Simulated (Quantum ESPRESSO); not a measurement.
Computed results, one entry a study.

**O K-edge XANES of RbPO3 (Cmcm)**

The structure is orthorhombic, space group Cmcm (No. 63). Conventional cell: a = 6.074 Å, b = 13.382 Å, c = 4.863 Å, α = 90.00°, β = 90.00°, γ = 90.00°. Nearest to Rb lie 6 O at 3.00 to 3.09 Å. P has 4 O at 1.50 to 1.60 Å nearest. Nearest to O lie 2 P at 1.60 Å. O has 1 P at 1.50 Å and 3 Rb at 3.00 to 3.09 Å nearest. Farther neighbours and most contacts between anions are not listed.

```
Rb P O
1.0
     3.03688   -6.69123    0.00000
     3.03688    6.69123    0.00000
     0.00000    0.00000    4.86253
Rb P O
2 2 6
Cartesian
  3.0369 -2.0892 3.6469
  3.0369 2.0892 1.2156
  3.0369 -5.6527 3.6469
  3.0369 5.6527 1.2156
  0.0000 0.0000 0.0000
  0.0000 0.0000 2.4313
  1.2954 -1.7985 1.2156
  4.7784 -1.7985 1.2156
  4.7784 1.7985 3.6469
  1.2954 1.7985 3.6469
```

* method: X-ray absorption near-edge structure, plane-wave PAW PBEsol, one-electron final states by a Lanczos continued fraction (and 2 further levels or steps)
* program: Quantum ESPRESSO 7.5
* settings of one run: absorber element O, edge K, core hole FCH, operator dipole, 5×4×4 k-mesh, broadening Lorentzian half width 0.4 eV, core width tabulated 0.1559 eV, cutoff 50 Ry, hole distance 4.863 Å
* notes: The holes are only 4.9 Å apart, so the shape is probably not converged with cell size; no larger cell was run here. The structure is a computed Materials Project entry and may be a hypothetical form.
* absorber and edge: O K, atom 5 of the ground-state input (counted from 1)
* surroundings: 2 P at 1.60 Å (linear, site symmetry 2/m)
* highest intensity below 16 eV: 4.8 eV above the zero, height 3.00
* photon energy of the zero, with the added terms: 531.3 eV (raw 540.2 eV; PBEsol puts this hole about 2 eV below PBE, itself good to a few eV)

The O K edge of atom 5, with 2 P at 1.60 Å (linear, site symmetry 2/m), has its highest intensity of the first 16 eV at 4.8 eV above the zero, near 536 eV in photon energy (PBEsol puts this hole about 2 eV below PBE, itself good to a few eV), 3.0 times the mean level of the first 20 eV (Lorentzian half width 0.4 eV). The O K spectra of the 2 sites differ in shape by up to 36 % r.m.s. after the best shift, and their zeros spread over 1.72 eV.

Wall times in the study that this comes from, which may hold more runs than are used here (PBEsol, RbPO3, 10 atoms), on shared hosts:

| program | run | k-mesh | cutoff | core hole | hardware | runs | wall time |
| --- | --- | --- | --- | --- | --- | --- | --- |
| Quantum ESPRESSO's pw.x | SCF | 5×5×6 | 50 Ry | – | 4 MPI ranks of Intel Xeon Platinum 8488C (Sapphire Rapids) | 1 | 3.9 min |
| Quantum ESPRESSO's xspectra.x | absorption spectrum | 4×4×5 | 50 Ry | – | 4 MPI ranks of Intel Xeon Platinum 8488C (Sapphire Rapids) | 2 | 3.3 to 3.4 min each |
| Quantum ESPRESSO's xspectra.x | a stored spectrum broadened anew | 4×4×5 | 50 Ry | – | 1 thread of Intel Xeon Platinum 8488C (Sapphire Rapids) | 2 | 4.9 s each |
| Quantum ESPRESSO's pw.x | SCF | 4×3×3 | 50 Ry | – | 4 MPI ranks of Intel Xeon Platinum 8488C (Sapphire Rapids) | 1 | 44 s |
| Quantum ESPRESSO's ld1.x | pseudopotential | – | – | FCH | 1 thread of Intel Xeon Platinum 8488C (Sapphire Rapids) | 1 | 0.84 s |
| Quantum ESPRESSO's pw.x | SCF | 4×3×3 | 50 Ry | FCH | 4 MPI ranks of Intel Xeon Platinum 8488C (Sapphire Rapids) | 2 | 47 to 54 s each |
| Quantum ESPRESSO's xspectra.x | absorption spectrum | 5×4×4 | 50 Ry | FCH | 4 MPI ranks of Intel Xeon Platinum 8488C (Sapphire Rapids) | 2 | 2.5 to 3 min each |
| Quantum ESPRESSO's xspectra.x | a stored spectrum broadened anew | 5×4×4 | 50 Ry | FCH | 1 thread of Intel Xeon Platinum 8488C (Sapphire Rapids) | 2 | 4.6 to 5 s each |
| Quantum ESPRESSO's pw.x | SCF (altered settings) | 4×3×3 | 35 Ry | – | 4 MPI ranks of Intel Xeon Platinum 8488C (Sapphire Rapids) | 1 | 25 s |
| Quantum ESPRESSO's pw.x | SCF (altered settings) | 4×3×3 | 35 Ry | FCH | 4 MPI ranks of Intel Xeon Platinum 8488C (Sapphire Rapids) | 1 | 29 s |
| Quantum ESPRESSO's xspectra.x | absorption spectrum (altered settings) | 5×4×4 | 35 Ry | FCH | 4 MPI ranks of Intel Xeon Platinum 8488C (Sapphire Rapids) | 1 | 79 s |

Each time is that of one step. Some steps read the files of earlier runs, which need not all be listed here.

[Logs are printed without paths, hosts, clocks, repeated set-up lines and the standing remarks that a program may print on its own settings, such as how far it seeks lower states.]

[Hosts, paths, dates, database ids (printed as entryN), source tags and the programs' standing remarks are cut or masked in the printed files.]

[Lists of maxima count a maximum above −3 eV only where it reaches 4 % of the highest in the window and stands out from its surroundings by 2 % of it (1.5 % where it reaches 55 %); shoulders and weaker maxima are passed over, and of the rest the first, up to two pre-edge ones and the few strongest are named.]
